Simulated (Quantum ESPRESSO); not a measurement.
# Grüneisen parameters and expansion of ZrO2 (Fm-3m), part 3 of 8

Wanted: mode Grüneisen parameters of ZrO2 and a free-energy fit over volumes.

Quantum ESPRESSO 7.5; DFT LDA, scalar-relativistic, plane waves, GBRV ultrasoft pseudopotentials.

So far. Step 2 (Probe on a coarse mesh): The start is under -6.3 GPa at this level and looks like an insulator or semiconductor on this mesh. Step 3 (Finding the static equilibrium): After the last step pw.x solved the final cell once more on a basis chosen for it, which moves the energy without moving the atoms.

The database entry behind the starting cell differs from later determinations by our own check (about 0.5 % short), so it need not match the best structure at ambient conditions.

## (4) Self-consistent run

A tight ground state at this cell gives the energy of this member; its pressure is the stress at this cutoff, which can carry an offset from the finite basis.

File scf.in:

```
&CONTROL
  calculation = 'scf'
  prefix      = 'x'
  outdir      = './tmp'
  pseudo_dir  = './pseudo'
  tprnfor     = .true.
  tstress     = .true.
/
&SYSTEM
  ibrav       = 0
  nat         = 3
  ntyp        = 2
  ecutwfc     = 45.0
  ecutrho     = 270.0
  occupations = 'fixed'
  nbnd        = 14
/
&ELECTRONS
  conv_thr         = 1.0d-12
  mixing_beta      = 0.7
  electron_maxstep = 100
/
ATOMIC_SPECIES
 Zr     91.2240  Zr.upf
 O      15.9990  O.upf
CELL_PARAMETERS angstrom
     0.000000000    2.514113156    2.514113156
     2.514113156    0.000000000    2.514113156
     2.514113156    2.514113156    0.000000000
ATOMIC_POSITIONS crystal
 Zr     0.000000000   0.000000000   0.000000000
 O      0.250000000   0.250000000   0.250000000
 O      0.750000000   0.750000000   0.750000000
K_POINTS automatic
 8 8 8 0 0 0
```

On the command line:

```
$ OMP_NUM_THREADS=1 mpirun -n 4 pw.x -nk 4 -in scf.in > scf.out
```

The program printed:

```text
[banner, memory and clock lines left out]
Program PWSCF v.7.5

     Message from routine setup:
     using ibrav=0 with symmetry is DISCOURAGED, use correct ibrav instead

     G-vector sticks info

     bravais-lattice index     =            0
     lattice parameter (alat)  =       6.7189  a.u.
     unit-cell volume          =     214.4772 (a.u.)^3
     number of atoms/cell      =            3
     number of atomic types    =            2
     number of electrons       =        24.00
     number of Kohn-Sham states=           14
     kinetic-energy cutoff     =      45.0000  Ry
     charge density cutoff     =     270.0000  Ry
     scf convergence threshold =      1.0E-12
     mixing beta               =       0.7000
     number of iterations used =            8  plain     mixing
     Exchange-correlation= SLA  PZ   NOGX NOGC
                           (   1   1   0   0   0   0   0)

     celldm(1)=   6.718908  celldm(2)=   0.000000  celldm(3)=   0.000000
     celldm(4)=   0.000000  celldm(5)=   0.000000  celldm(6)=   0.000000

     crystal axes: (cart. coord. in units of alat)
               a(1) = (   0.000000   0.707107   0.707107 )
               a(2) = (   0.707107   0.000000   0.707107 )
               a(3) = (   0.707107   0.707107   0.000000 )

     reciprocal axes: (cart. coord. in units 2 pi/alat)
               b(1) = ( -0.707107  0.707107  0.707107 )
               b(2) = (  0.707107 -0.707107  0.707107 )
               b(3) = (  0.707107  0.707107 -0.707107 )

     PseudoPot. # 1 for Zr read from file:
     ./pseudo/Zr.upf
     Pseudo is Ultrasoft + core correction, Zval = 12.0
     Using radial grid of  887 points,  6 beta functions with:
                l(1) =   0
                l(2) =   0
                l(3) =   1
                l(4) =   1
                l(5) =   2
                l(6) =   2
     Q(r) pseudized with  6 coefficients,  rinner =    1.200   1.200   1.200
                                                       1.200   1.200

     PseudoPot. # 2 for O  read from file:
     ./pseudo/O.upf
     Pseudo is Ultrasoft + core correction, Zval =  6.0
     Using radial grid of  737 points,  5 beta functions with:
                l(1) =   0
                l(2) =   0
                l(3) =   1
                l(4) =   1
                l(5) =   2
     Q(r) pseudized with  8 coefficients,  rinner =    0.900   0.900   0.900
                                                       0.900   0.900

     atomic species   valence    mass     pseudopotential
     Zr               12.00    91.22400     Zr( 1.00)
     O                 6.00    15.99900     O ( 1.00)

     48 Sym. Ops., with inversion, found

   Cartesian axes

     site n.     atom                  positions (alat units)
         1        Zr     tau(   1) = (   0.0000000   0.0000000   0.0000000  )
         2        O      tau(   2) = (   0.3535534   0.3535534   0.3535534  )
         3        O      tau(   3) = (   1.0606602   1.0606602   1.0606602  )

     number of k points=    29
                       cart. coord. in units 2pi/alat
        k(    1) = (   0.0000000   0.0000000   0.0000000), wk =   0.0039062
        k(    2) = (   0.0883883   0.0883883  -0.0883883), wk =   0.0312500
        k(    3) = (   0.1767767   0.1767767  -0.1767767), wk =   0.0312500
        k(    4) = (   0.2651650   0.2651650  -0.2651650), wk =   0.0312500
        k(    5) = (  -0.3535534  -0.3535534   0.3535534), wk =   0.0156250
        k(    6) = (   0.1767767   0.0000000   0.0000000), wk =   0.0234375
        k(    7) = (   0.2651650   0.0883883  -0.0883883), wk =   0.0937500
        k(    8) = (   0.3535534   0.1767767  -0.1767767), wk =   0.0937500
        k(    9) = (  -0.2651650  -0.4419417   0.4419417), wk =   0.0937500
        k(   10) = (  -0.1767767  -0.3535534   0.3535534), wk =   0.0937500
        k(   11) = (  -0.0883883  -0.2651650   0.2651650), wk =   0.0937500
        k(   12) = (   0.0000000  -0.1767767   0.1767767), wk =   0.0468750
        k(   13) = (   0.3535534   0.0000000   0.0000000), wk =   0.0234375
        k(   14) = (   0.4419417   0.0883883  -0.0883883), wk =   0.0937500
        k(   15) = (  -0.1767767  -0.5303301   0.5303301), wk =   0.0937500
        k(   16) = (  -0.0883883  -0.4419417   0.4419417), wk =   0.0937500
[...]
k(   22) = (   0.3535534   0.1767767   0.0000000), wk =   0.0937500
        k(   23) = (  -0.2651650  -0.4419417   0.6187184), wk =   0.1875000
        k(   24) = (  -0.1767767  -0.3535534   0.5303301), wk =   0.0937500
        k(   25) = (  -0.1767767  -0.5303301   0.7071068), wk =   0.0937500
        k(   26) = (  -0.0883883  -0.4419417   0.6187184), wk =   0.1875000
        k(   27) = (   0.0000000  -0.3535534   0.5303301), wk =   0.0937500
        k(   28) = (  -0.7071068   0.1767767  -0.0000000), wk =   0.0468750
        k(   29) = (  -0.7071068   0.3535534   0.0000000), wk =   0.0234375

     Dense  grid:    16145 G-vectors     FFT dimensions: (  36,  36,  36)

     Smooth grid:     8801 G-vectors     FFT dimensions: (  30,  30,  30)

     Check: negative core charge=   -0.000003

     Initial potential from superposition of free atoms

     starting charge      23.9982, renormalised to      24.0000

     negative rho (up, down):  6.053E-02 0.000E+00
     Starting wfcs are   21 randomized atomic wfcs

     per-process dynamical memory:    22.8 Mb

     Self-consistent Calculation

     iteration #  1     ecut=    45.00 Ry     beta= 0.70
     Davidson diagonalization with overlap
     ethr =  1.00E-02,  avg # of iterations =  2.0

     negative rho (up, down):  6.285E-02 0.000E+00

     total energy              =    -163.81458552 Ry
     estimated scf accuracy    <       1.09006685 Ry

     iteration #  2     ecut=    45.00 Ry     beta= 0.70
     Davidson diagonalization with overlap
     ethr =  4.54E-03,  avg # of iterations =  4.2

     negative rho (up, down):  6.311E-02 0.000E+00

     total energy              =    -163.83237267 Ry
     estimated scf accuracy    <       2.49508901 Ry

     iteration #  3     ecut=    45.00 Ry     beta= 0.70
     Davidson diagonalization with overlap
     ethr =  4.54E-03,  avg # of iterations =  2.7

     negative rho (up, down):  6.351E-02 0.000E+00

     total energy              =    -164.35638801 Ry
     estimated scf accuracy    <       0.01227758 Ry

     iteration #  4     ecut=    45.00 Ry     beta= 0.70
     Davidson diagonalization with overlap
     ethr =  5.12E-05,  avg # of iterations =  3.6

     negative rho (up, down):  6.429E-02 0.000E+00

     total energy              =    -164.35668519 Ry
     estimated scf accuracy    <       0.01115548 Ry

[...]
negative rho (up, down):  6.454E-02 0.000E+00

     total energy              =    -164.35921785 Ry
     estimated scf accuracy    <          7.1E-09 Ry

     iteration # 12     ecut=    45.00 Ry     beta= 0.70
     Davidson diagonalization with overlap
     ethr =  2.98E-11,  avg # of iterations =  2.7

     negative rho (up, down):  6.454E-02 0.000E+00

     total energy              =    -164.35921785 Ry
     estimated scf accuracy    <          2.1E-10 Ry

     iteration # 13     ecut=    45.00 Ry     beta= 0.70
     Davidson diagonalization with overlap
     ethr =  8.73E-13,  avg # of iterations =  2.8

     negative rho (up, down):  6.454E-02 0.000E+00

     total energy              =    -164.35921785 Ry
     estimated scf accuracy    <          1.9E-10 Ry

     iteration # 14     ecut=    45.00 Ry     beta= 0.70
     Davidson diagonalization with overlap
     ethr =  7.88E-13,  avg # of iterations =  3.1

     negative rho (up, down):  6.454E-02 0.000E+00

     total energy              =    -164.35921785 Ry
     estimated scf accuracy    <          6.6E-11 Ry

     iteration # 15     ecut=    45.00 Ry     beta= 0.70
     Davidson diagonalization with overlap
     ethr =  2.76E-13,  avg # of iterations =  2.2

     negative rho (up, down):  6.454E-02 0.000E+00

     total energy              =    -164.35921785 Ry
     estimated scf accuracy    <          1.9E-12 Ry

     iteration # 16     ecut=    45.00 Ry     beta= 0.70
     Davidson diagonalization with overlap
     ethr =  1.00E-13,  avg # of iterations =  1.0

     negative rho (up, down):  6.454E-02 0.000E+00

     End of self-consistent calculation

          k = 0.0000 0.0000 0.0000 (  1067 PWs)   bands (ev):

   -35.2127 -13.1004 -13.1004 -13.1004  -5.5996  -2.7723   6.9968   6.9968
     6.9968  11.9409  11.9409  11.9409  15.8462  15.8462

          k = 0.0884 0.0884-0.0884 (  1085 PWs)   bands (ev):

   -35.2042 -13.2368 -13.1131 -13.1131  -5.3508  -2.9530   7.1556   7.1556
     7.4552  11.5662  11.6382  11.6382  16.1656  16.1656

          k = 0.1768 0.1768-0.1768 (  1089 PWs)   bands (ev):

   -35.1833 -13.5401 -13.1433 -13.1433  -4.8284  -3.2589   7.5420   7.5420
     8.5163  10.8201  11.1244  11.1244  16.6193  16.6193

          k = 0.2652 0.2652-0.2652 (  1095 PWs)   bands (ev):

   -35.1624 -13.8144 -13.1732 -13.1732  -4.5647  -3.2377   7.9098   7.9098
     9.4926  10.1991  10.8472  10.8472  16.6591  16.6591

          k =-0.3536-0.3536 0.3536 (  1104 PWs)   bands (ev):

   -35.1537 -13.9212 -13.1855 -13.1855  -4.5674  -3.0968   8.0442   8.0442
     9.8590   9.9552  10.8089  10.8089  16.5493  16.5493

          k = 0.1768 0.0000 0.0000 (  1082 PWs)   bands (ev):

   -35.2013 -13.2520 -13.1321 -13.1321  -5.2605  -3.0188   7.1969   7.1969
     7.6588  10.6691  11.9856  11.9856  16.0310  16.3797

          k = 0.2652 0.0884-0.0884 (  1089 PWs)   bands (ev):

   -35.1846 -13.4764 -13.1678 -13.1669  -4.7961  -3.3076   7.5069   7.5224
     8.5854   9.7506  11.6988  11.7631  16.3742  16.7537

          k = 0.3536 0.1768-0.1768 (  1094 PWs)   bands (ev):

   -35.1637 -13.7323 -13.2245 -13.1967  -4.4064  -3.4124   7.8417   7.9024
     9.2859   9.7015  11.2004  11.3294  16.5978  16.8641

          k =-0.2652-0.4419 0.4419 (  1097 PWs)   bands (ev):

   -35.1509 -13.8733 -13.2748 -13.2045  -4.3841  -3.2238   7.8706   8.2040
     9.2891  10.3406  10.8281  11.1016  16.6558  16.6842

          k =-0.1768-0.3536 0.3536 (  1095 PWs)   bands (ev):

   -35.1538 -13.8364 -13.2869 -13.1858  -4.3754  -3.2808   7.7645   8.2872
     9.4972  10.1826  10.3428  11.4456  16.4539  16.9335

          k =-0.0884-0.2652 0.2652 (  1094 PWs)   bands (ev):

   -35.1706 -13.6424 -13.2492 -13.1514  -4.5054  -3.4129   7.5659   7.9600
     9.2941  10.0176  10.3537  11.8290  16.4209  17.0361

          k = 0.0000-0.1768 0.1768 (  1087 PWs)   bands (ev):

   -35.1915 -13.3945 -13.1753 -13.1211  -4.9944  -3.1856   7.3130   7.4506
     8.1627  10.7727  10.9224  12.0240  16.2592  16.6878

          k = 0.3536 0.0000 0.0000 (  1094 PWs)   bands (ev):

   -35.1736 -13.5811 -13.2079 -13.2079  -4.4340  -3.5374   7.7801   7.7801
     8.5544   9.3473  11.9221  11.9221  16.5201  16.7647

          k = 0.4419 0.0884-0.0884 (  1081 PWs)   bands (ev):

   -35.1568 -13.7462 -13.2814 -13.2422  -4.0026  -3.7162   7.6525   8.1997
     8.3546  10.4351  11.5682  11.5738  16.7664  16.8007

          k =-0.1768-0.5303 0.5303 (  1096 PWs)   bands (ev):

   -35.1440 -13.8164 -13.4110 -13.2500  -4.0126  -3.4683   7.3696   8.6108
     8.6745  10.8735  11.2459  11.3111  16.7126  17.0019

          k =-0.0884-0.4419 0.4419 (  1102 PWs)   bands (ev):

   -35.1428 -13.7594 -13.5166 -13.2269  -4.0009  -3.4462   7.4695   8.7601
     8.9482   9.9811  11.2227  11.6142  16.4875  17.2425

          k = 0.0000-0.3536 0.3536 (  1097 PWs)   bands (ev):

[...]
k = 0.5303-0.0000 0.0000 (  1090 PWs)   bands (ev):

[...]
k =-0.0884-0.6187 0.6187 (  1098 PWs)   bands (ev):

[...]
k = 0.0000-0.5303 0.5303 (  1101 PWs)   bands (ev):

[...]
k =-0.7071 0.0000 0.0000 (  1106 PWs)   bands (ev):

[...]
k = 0.3536 0.1768 0.0000 (  1090 PWs)   bands (ev):

   -35.1678 -13.6329 -13.2780 -13.1832  -4.3323  -3.5485   7.6376   8.0411
[...]
k =-0.2652-0.4419 0.6187 (  1090 PWs)   bands (ev):

   -35.1510 -13.7624 -13.3883 -13.2175  -4.0719  -3.5320   7.6697   8.3953
[...]
k =-0.1768-0.3536 0.5303 (  1108 PWs)   bands (ev):

   -35.1440 -13.8110 -13.4341 -13.2344  -4.1003  -3.3723   7.6769   8.3175
[...]
k =-0.1768-0.5303 0.7071 (  1084 PWs)   bands (ev):

   -35.1441 -13.8220 -13.3789 -13.2743  -3.8684  -3.6208   7.1639   8.3925
     8.8763  10.9142  11.4113  11.4906  16.6984  17.0502

          k =-0.0884-0.4419 0.6187 (  1094 PWs)   bands (ev):

   -35.1371 -13.7770 -13.5314 -13.2873  -3.8442  -3.4930   7.1976   8.2155
     9.4297  10.3400  11.2482  11.9804  16.7762  17.1934

          k = 0.0000-0.3536 0.5303 (  1100 PWs)   bands (ev):

   -35.1399 -13.6934 -13.6005 -13.2598  -3.7710  -3.6185   7.5327   8.1004
     9.4746   9.9271  11.4202  11.7231  16.6405  17.2519

          k =-0.7071 0.1768-0.0000 (  1094 PWs)   bands (ev):

   -35.1342 -13.8913 -13.4202 -13.3161  -3.9909  -3.3028   6.6027   8.7022
     9.4744  10.6499  10.9895  12.3946  16.5867  17.3388

          k =-0.7071 0.3536 0.0000 (  1084 PWs)   bands (ev):

   -35.1342 -13.6642 -13.6642 -13.3188  -3.6359  -3.6359   7.5116   7.6160
    10.0337  10.0337  11.0650  12.2828  17.0044  17.1810

     highest occupied, lowest unoccupied level (ev):    12.4974   15.8462

!    total energy              =    -164.35921785 Ry
     estimated scf accuracy    <          7.1E-13 Ry

     The total energy is the sum of the following terms:
     one-electron contribution =     -21.61904395 Ry
     hartree contribution      =      26.39325089 Ry
     xc contribution           =     -32.34616384 Ry
     ewald contribution        =    -136.78726095 Ry

     convergence has been achieved in  16 iterations

     negative rho (up, down):  6.454E-02 0.000E+00

     Forces acting on atoms (cartesian axes, Ry/au):

     atom    1 type  1   force =     0.00000000   -0.00000000   -0.00000000
     atom    2 type  2   force =     0.00000000    0.00000000   -0.00000000
     atom    3 type  2   force =     0.00000000   -0.00000000   -0.00000000

     Total force =     0.000000     Total SCF correction =     0.000000

     Computing stress (Cartesian axis) and pressure

     negative rho (up, down):  6.454E-02 0.000E+00
          total   stress  (Ry/bohr**3)                   (kbar)     P=        0.34
   0.00000233  -0.00000000  -0.00000000            0.34       -0.00       -0.00
  -0.00000000   0.00000233  -0.00000000           -0.00        0.34       -0.00
  -0.00000000  -0.00000000   0.00000233           -0.00       -0.00        0.34

     XML data file, charge density, pseudopotentials, collected wavefunctions
```

Elapsed: 4.4 s, on 4 MPI ranks of Arm Neoverse V2, shared host; 17 s of CPU time.

On a basis chosen for the relaxed cell the pressure is 0.034 GPa, small enough for phonons.

(Part 3 of 8 ends here.)

[Logs are printed without paths, hosts, clocks, repeated set-up lines and the standing remarks that a program may print on its own settings, such as how far it seeks lower states.]

[Hosts, paths, dates, database ids (printed as entryN), source tags and the programs' standing remarks are cut or masked in the printed files.]

[A step with changed settings may run another functional than the one named; its input shows which.]

[Of the runs on displaced cells, only some may be shown.]
